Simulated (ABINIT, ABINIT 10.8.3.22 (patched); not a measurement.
# A GW run on SiC (Moissanite) in ABINIT, with inputs changed

What do changed inputs do to GW on SiC (Moissanite)?

Program: ABINIT 10.8.3.22 (patched build). Level of theory: LDA and many-body steps on it, plane waves. Results are calculated unless marked as measured.

## (1) Starting point

Symmetry: P6_3mc, No. 186, hexagonal system. Conventional cell: a = 3.076 Å, b = 3.076 Å, c = 5.048 Å, α = 90.00°, β = 90.00°, γ = 120.00°. Si has 4 C at 1.87 to 1.94 Å nearest. Nearest to C lie 4 Si at 1.87 to 1.94 Å. Farther neighbours are not listed.

The cell and positions come from the Crystallography Open Database and are kept as given unless a step says otherwise.

## (2) Screening, 3×3×2 mesh, 65 bands, screening to 152.4 eV

This step: ABINIT 10.8.3.22 (patched build); RPA screening on LDA, plane waves, norm-conserving pseudopotentials.

The RPA dielectric matrix is built and inverted for each q.

File run.abi:

```
acell 3*1.0 Angstrom
rprim 
  3.075999999976 0.000000000005 0.000000000000
  -1.537999999993 2.663894142018 0.000000000000
  0.000000000000 0.000000000000 5.048000000000
ntypat 2
znucl 14 6
natom 4
typat 1 1 2 2
xred 
  0.333333333333 0.666666666667 0.000000000000
  0.666666666667 0.333333333333 0.500000000000
  0.333333333333 0.666666666667 0.385000000000
  0.666666666667 0.333333333333 0.885000000000
pp_dirpath "pseudos"
pseudos "Si.upf, C.upf"
ecut 37
ngkpt 3 3 2
nshiftk 1
shiftk 0 0 0
kptopt 1
chksymbreak 0
istwfk *1
occopt 1
irdwfk 1
optdriver 3
nband 65
ecuteps 5.6
inclvkb 2
awtr 1
symchi 1
indata_prefix "in"
outdata_prefix "out"
tmpdata_prefix "tmp"
```

The run is started by

```console
$ abinit run.abi > log
```

Log:

```text
.Version 10.8.3.22 of ABINIT. v10.8.2 released Aug 2026.

 Symmetries : space group P6_3 m c (#186); Bravais hP (primitive hexag.)
[... echo of the input left out ...]
== DATASET  1 ==================================================================
-   mpi_nproc: 1, omp_nthreads: -1 (-1 if OMP is not activated)

--- !DatasetInfo
iteration_state: {dtset: 1, }
dimensions: {natom: 4, nkpt: 6, mband: 65, nsppol: 1, nspinor: 1, nspden: 1, mpw: 3018, }
cutoff_energies: {ecut:  37.0, pawecutdg:  -1.0, }
electrons: {nelect:   1.60000000E+01, charge:   0.00000000E+00, occopt:   1.00000000E+00, tsmear:   1.00000000E-02, }

 SCREENING: Calculation of the susceptibility and dielectric matrices

 Based on a program developped by R.W. Godby, V. Olevano, G. Onida, and L. Reining.
 Incorporated in ABINIT by V. Olevano, G.-M. Rignanese, and M. Torrent.
.Using double precision arithmetic ; gwpc =  8

[... cell and pseudopotentials left out ...]
--------------------------------------------------------------------------------

 ==== K-mesh for the wavefunctions ====
 Number of points in the irreducible wedge :     6
[... list of points left out ...]
 Together with 12 symmetry operations and time-reversal symmetry
 yields    18 points in the full Brillouin Zone.

 ==== Q-mesh for the screening function ====
 Number of points in the irreducible wedge :     6
[... list of points left out ...]
 Together with 12 symmetry operations and time-reversal symmetry
 yields    18 points in the full Brillouin Zone.

 setmesh: FFT mesh size selected  =    20x   20x   40
          total number of points  =        16000

 vcoul_init : cutoff-mode = AUXILIARY_FUNCTION
 q-points for optical limit:   1
     1)      0.000010    0.000020    0.000030

- screening: taking advantage of time-reversal symmetry
- Maximum band index for partially occupied states nbvw = 8
- Remaining bands to be divided among processors   nbcw = 57
- Number of bands treated by each node ~57

 Number of electrons calculated from density =   16.0000; Expected =   16.0000
 average of density, n =  0.057319
 r_s =    1.6089
 omega_plasma =   23.0944 [eV]

 calculating chi0 at frequencies [eV] :
  1    0.000000E+00    0.000000E+00
  2    0.000000E+00    2.309436E+01

--------------------------------------------------------------------------------
  q-point number  1        q = ( 0.000000, 0.000000, 0.000000) [r.l.u.]
--------------------------------------------------------------------------------
[... chi0 elements left out ...]
 For q-point:  0.000010 0.000020 0.000030
  dielectric constant =   8.8023
  dielectric constant without local fields =   9.6360

  Average fulfillment of the sum rule on Im[epsilon] for q-point    1 :     72.98  [%]
[... wings left out ...]
  q-point number  2        q = ( 0.333333, 0.000000, 0.000000) [r.l.u.]
--------------------------------------------------------------------------------
[... chi0 elements left out ...]
  Average fulfillment of the sum rule on Im[epsilon] for q-point    2 :     79.06  [%]

 [... 4 further q-points ...]
```

Run time: 9.1 s. Hardware: 1 MPI rank of Arm Neoverse V2, shared host; peak memory 0.18 GiB.

Numbers from this step:

```
ε∞ with local fields, on this mesh, along the program's q direction : 8.802
the same without local fields                                       : 9.636
plasma frequency                                                    : 23.09 eV
plane waves in the screening matrix                                 : 161
```

Local fields lower ε∞ by 9 %. On a Γ-centred mesh this coarse the value itself is usually too large, while a short band sum pulls it down.

## (3) Base

The self-energy is evaluated for the states that the input lists, and the levels follow from it, in one-shot runs by the linearised quasiparticle equation.

This step: G0W0 on LDA, plane waves, norm-conserving pseudopotentials.

Edit run.abi of step 2 so:

```diff
@@ -25,8 +25,19 @@
 irdwfk 1
-optdriver 3
+optdriver 4
 nband 65
+gwcalctyp 0
+ecutsigx 37
+symsigma 1
+nkptgw 3
+kptgw 
+  0.0000000000 0.0000000000 0.0000000000
+  0.3333333333 0.3333333333 0.0000000000
+  0.3333333333 0.0000000000 0.0000000000
+bdgw 
+  6 10
+  7 10
+  7 10
 ecuteps 5.6
-inclvkb 2
-awtr 1
-symchi 1
+irdscr 1
+ppmodel 1
 indata_prefix "in"
```

The run is started by

```console
$ abinit run.abi > log
```

Log:

```text
.Version 10.8.3.22 of ABINIT. v10.8.2 released Aug 2026.

 Symmetries : space group P6_3 m c (#186); Bravais hP (primitive hexag.)
[... echo of the input left out ...]
== DATASET  1 ==================================================================
-   mpi_nproc: 1, omp_nthreads: -1 (-1 if OMP is not activated)

--- !DatasetInfo
iteration_state: {dtset: 1, }
dimensions: {natom: 4, nkpt: 6, mband: 65, nsppol: 1, nspinor: 1, nspden: 1, mpw: 3018, }
cutoff_energies: {ecut:  37.0, pawecutdg:  -1.0, }
electrons: {nelect:   1.60000000E+01, charge:   0.00000000E+00, occopt:   1.00000000E+00, tsmear:   1.00000000E-02, }

 SIGMA: Calculation of the GW corrections

 Based on a program developped by R.W. Godby, V. Olevano, G. Onida, and L. Reining.
 Incorporated in ABINIT by V. Olevano, G.-M. Rignanese, and M. Torrent.
.Using double precision arithmetic ; gwpc =  8

[... cell and pseudopotentials left out ...]
--------------------------------------------------------------------------------

 ==== K-mesh for the wavefunctions ====
 Number of points in the irreducible wedge :     6
[... list of points left out ...]
 Together with 12 symmetry operations and time-reversal symmetry
 yields    18 points in the full Brillouin Zone.

 ==== Q-mesh for screening function ====
 Number of points in the irreducible wedge :     6
[... list of points left out ...]
 Together with 12 symmetry operations and time-reversal symmetry
 yields    18 points in the full Brillouin Zone.

 vcoul_init : cutoff-mode = AUXILIARY_FUNCTION
 q-points for optical limit:   1
     1)      0.000010    0.000020    0.000030
 setmesh: FFT mesh size selected  =    27x   27x   54
          total number of points  =        39366

 Number of electrons calculated from density =   16.0000; Expected =   16.0000
 average of density, n =  0.057319
 r_s =    1.6089
 omega_plasma =   23.0944 [eV]

 === KS Band Gaps ===
  >>>> For spin  1
   Minimum direct gap =   4.3111 [eV], located at k-point      :   0.3333  0.0000  0.0000
   Fundamental gap    =   2.2220 [eV], Top of valence bands at :   0.0000  0.0000  0.0000
                                       Bottom of conduction at :   0.3333  0.3333  0.0000
 SIGMA fundamental parameters:
 PLASMON POLE MODEL  1
 number of plane-waves for SigmaX                 2997
 number of plane-waves for SigmaC and W            161
 number of plane-waves for wavefunctions          2997
 number of bands                                    65
 number of independent spin polarizations            1
 number of spinorial components                      1
 number of k-points in IBZ                           6
 number of q-points in IBZ                           6
 number of symmetry operations                      12
 number of k-points in BZ                           18
 number of q-points in BZ                           18
 number of frequencies for dSigma/dE                 9
 frequency step for dSigma/dE [eV]                0.25
 number of omega for Sigma on real axis              0
 max omega for Sigma on real axis  [eV]           0.00
 zcut for avoiding poles [eV]                     0.10

 EPSILON^-1 parameters (SCR file):
 dimension of the eps^-1 matrix on file            161
 dimension of the eps^-1 matrix used               161
 number of plane-waves for wavefunctions          2997
 number of bands                                    65
 number of q-points in IBZ                           6
 number of frequencies                               2
 number of real frequencies                          1
 number of imag frequencies                          1

 matrix elements of self-energy operator (all in [eV])

 Perturbative Calculation

--- !SelfEnergy_ee
iteration_state: {dtset: 1, }
kpoint     : [   0.000,    0.000,    0.000, ]
spin       : 1
KS_gap     :    4.582
QP_gap     :    5.360
Delta_QP_KS:    0.777
data: !SigmaeeData |
     Band     E0 <VxcDFT>   SigX SigC(E0)      Z dSigC/dE  Sig(E)    E-E0       E
        6   7.133 -14.990 -17.767   2.697   0.796  -0.256 -15.054  -0.064   7.068
        7   7.133 -14.990 -17.767   2.697   0.796  -0.256 -15.054  -0.064   7.068
        8   7.406 -14.790 -16.951   2.215   0.799  -0.252 -14.747   0.043   7.449
        9  11.988 -12.231  -6.614  -4.599   0.807  -0.239 -11.410   0.821  12.809
       10  13.440 -12.726  -6.990  -4.781   0.798  -0.253 -11.964   0.762  14.202

--- !SelfEnergy_ee
iteration_state: {dtset: 1, }
kpoint     : [   0.333,    0.333,    0.000, ]
spin       : 1
KS_gap     :    6.273
QP_gap     :    7.290
Delta_QP_KS:    1.017
data: !SigmaeeData |
     Band     E0 <VxcDFT>   SigX SigC(E0)      Z dSigC/dE  Sig(E)    E-E0       E
        7   3.355 -12.968 -16.502   3.072   0.788  -0.269 -13.332  -0.365   2.990
[...]
--- !SelfEnergy_ee
iteration_state: {dtset: 1, }
kpoint     : [   0.333,    0.000,    0.000, ]
spin       : 1
KS_gap     :    4.311
QP_gap     :    5.242
Delta_QP_KS:    0.931
data: !SigmaeeData |
     Band     E0 <VxcDFT>   SigX SigC(E0)      Z dSigC/dE  Sig(E)    E-E0       E
[...]
8   6.203 -14.579 -17.688   2.857   0.794  -0.259 -14.779  -0.200   6.002
        9  10.514 -10.835  -5.676  -4.269   0.821  -0.218 -10.105   0.730  11.244
       10  12.172 -11.492  -6.132  -4.323   0.814  -0.229 -10.648   0.844  13.017

== END DATASET(S) ==============================================================
================================================================================

 -outvars: echo values of variables after computation  --------
           etotal      0.0000000000E+00
            nband          65
             nkpt           6
          spgroup         186
 [... the other variables as echoed above ...]

 Calculation completed.
```

Run time: 9.4 s. Hardware: 1 MPI rank; peak memory 0.18 GiB.

This step gave:

| Quantity | Value |
| --- | --- |
| G0W0 gap on the points computed | 2.832 eV |
| starting gap on the mesh | 2.222 eV |
| k of the valence top | 0, 0, 0 |
| k of the conduction bottom | 0.3333, 0.3333, 0 |
| Z at the valence top | 0.799 |
| Z at the conduction bottom | 0.828 |
| least direct G0W0 gap on the computed points | 5.242 eV |

The gap on the mesh goes from 2.22 eV to 2.83 eV, a correction of +0.61 eV.

## (4) Coulomb singularity

Edit run.abi of step 3 so:

```diff
@@ -42,2 +42,3 @@
 ppmodel 1
+gw_icutcoul 0
 indata_prefix "in"
```

The run is started by

```console
$ abinit run.abi > log
```

Log:

```text
.Version 10.8.3.22 of ABINIT. v10.8.2 released Aug 2026.

 Symmetries : space group P6_3 m c (#186); Bravais hP (primitive hexag.)
[... echo of the input left out ...]
== DATASET  1 ==================================================================
-   mpi_nproc: 1, omp_nthreads: -1 (-1 if OMP is not activated)

--- !DatasetInfo
iteration_state: {dtset: 1, }
dimensions: {natom: 4, nkpt: 6, mband: 65, nsppol: 1, nspinor: 1, nspden: 1, mpw: 3018, }
cutoff_energies: {ecut:  37.0, pawecutdg:  -1.0, }
electrons: {nelect:   1.60000000E+01, charge:   0.00000000E+00, occopt:   1.00000000E+00, tsmear:   1.00000000E-02, }

 SIGMA: Calculation of the GW corrections

 Based on a program developped by R.W. Godby, V. Olevano, G. Onida, and L. Reining.
 Incorporated in ABINIT by V. Olevano, G.-M. Rignanese, and M. Torrent.
.Using double precision arithmetic ; gwpc =  8

[... cell and pseudopotentials left out ...]
--------------------------------------------------------------------------------

 ==== K-mesh for the wavefunctions ====
 Number of points in the irreducible wedge :     6
[... list of points left out ...]
 Together with 12 symmetry operations and time-reversal symmetry
 yields    18 points in the full Brillouin Zone.

 ==== Q-mesh for screening function ====
 Number of points in the irreducible wedge :     6
[... list of points left out ...]
 Together with 12 symmetry operations and time-reversal symmetry
 yields    18 points in the full Brillouin Zone.

 === Spherical cutoff ===

  Cutoff radius .........    10.6251 [Bohr]
  Volume of the sphere ..    5024.49 [Bohr^3]
 q-points for optical limit:   1
     1)      0.000010    0.000020    0.000030
 setmesh: FFT mesh size selected  =    27x   27x   54
          total number of points  =        39366

[...]
number of plane-waves for wavefunctions          2997
 number of bands                                    65
 number of q-points in IBZ                           6
 number of frequencies                               2
 number of real frequencies                          1
 number of imag frequencies                          1

 matrix elements of self-energy operator (all in [eV])

 Perturbative Calculation

--- !SelfEnergy_ee
iteration_state: {dtset: 1, }
kpoint     : [   0.000,    0.000,    0.000, ]
spin       : 1
KS_gap     :    4.582
QP_gap     :    5.405
Delta_QP_KS:    0.823
data: !SigmaeeData |
     Band     E0 <VxcDFT>   SigX SigC(E0)      Z dSigC/dE  Sig(E)    E-E0       E
        6   7.133 -14.990 -18.262   2.925   0.795  -0.257 -15.266  -0.276   6.856
        7   7.133 -14.990 -18.262   2.925   0.795  -0.257 -15.266  -0.276   6.856
        8   7.406 -14.790 -17.043   2.132   0.800  -0.250 -14.887  -0.097   7.309
[...]
--- !SelfEnergy_ee
iteration_state: {dtset: 1, }
kpoint     : [   0.333,    0.333,    0.000, ]
spin       : 1
KS_gap     :    6.273
QP_gap     :    7.291
Delta_QP_KS:    1.018
data: !SigmaeeData |
     Band     E0 <VxcDFT>   SigX SigC(E0)      Z dSigC/dE  Sig(E)    E-E0       E
[...]
--- !SelfEnergy_ee
iteration_state: {dtset: 1, }
kpoint     : [   0.333,    0.000,    0.000, ]
spin       : 1
KS_gap     :    4.311
QP_gap     :    5.296
Delta_QP_KS:    0.985
data: !SigmaeeData |
     Band     E0 <VxcDFT>   SigX SigC(E0)      Z dSigC/dE  Sig(E)    E-E0       E
[...]
9  10.514 -10.835  -5.676  -4.440   0.817  -0.224 -10.247   0.588  11.101
       10  12.172 -11.492  -6.217  -4.418   0.811  -0.232 -10.796   0.696  12.868

== END DATASET(S) ==============================================================
================================================================================

 -outvars: echo values of variables after computation  --------
           etotal      0.0000000000E+00
            nband          65
             nkpt           6
          spgroup         186
 [... the other variables as echoed above ...]

 Calculation completed.
```

Wall time 9.2 s (1 MPI rank); peak memory 0.18 GiB.

Numbers from this step:

| Item | Value |
| --- | --- |
| G0W0 gap on the points computed | 2.769 eV |
| starting gap on the mesh | 2.222 eV |
| k of the valence top | 0, 0, 0 |
| k of the conduction bottom | 0.3333, 0.3333, 0 |
| Z at the valence top | 0.8 |
| Z at the conduction bottom | 0.825 |
| least direct G0W0 gap on the computed points | 5.296 eV |

Against G0W0 in ABINIT (3×3×2 mesh, 65 bands, screening to 152.4 eV, Godby-Needs plasmon pole), the gap moves by −0.063 eV.

## (5) The runs together

Times are wall times on 1 MPI rank of Arm Neoverse V2, shared host, good to a factor of about two. A run's time includes the screening step that it read.

| run | mesh | bands | screening cutoff (eV) | DFT gap (eV) | gap on the mesh (eV) | direct (eV) | ε∞ used | time |
| --- | --- | --- | --- | --- | --- | --- | --- | --- |
| base | 3×3×2 | 65 | 152.4 | 2.222 | 2.832 | 5.242 | 8.80 | 18 s |
| Coulomb singularity | 3×3×2 | 65 | 152.4 | 2.222 | 2.769 | 5.296 | 8.80 | 18 s |

## (6) Summary of results

```yaml
base: 2.832 eV
coulomb_singularity: 2.769 eV
known_limits: not at the basis limit; coarse k mesh
```

**Reading.** Coulomb singularity: −0.063 eV against base (keys changed: gw_icutcoul). Bands and cutoff are finite, so the gap is not at the basis limit. The miss can reach some tenths of an eV and take either sign; the mesh is an error of its own. In the G0W0 runs levels were corrected at 3 k points alone, so a gap called «on the mesh» is the least over those, and an edge elsewhere would be missed. The 3×3×2 mesh is coarse for this cell, which bears on the long-range parts of exchange and screening.

[Paths, hosts, dates, memory and timing lines, banners, echoed tables and standing remarks are left out of the program output.]

[Logs are printed without paths, hosts, clocks, repeated set-up lines and the standing remarks that a program may print on its own settings, such as how far it seeks lower states.]

[Runs of the session that timed out or met a known fault of the program may be left out.]

[Hosts, paths, dates, database ids (printed as entryN), source tags and the programs' standing remarks are cut or masked in the printed files.]

[G0W0 gaps are taken among the corrected bands and points alone; a level outside them can change the order at an edge.]

[Where the unnamed code stands beside ABINIT at settings called matched, ABINIT's density can come from a denser mesh and the files from another edition; pairs whose starting gaps differed by over 0.03 eV were left out, so agreement reads better than it is.]
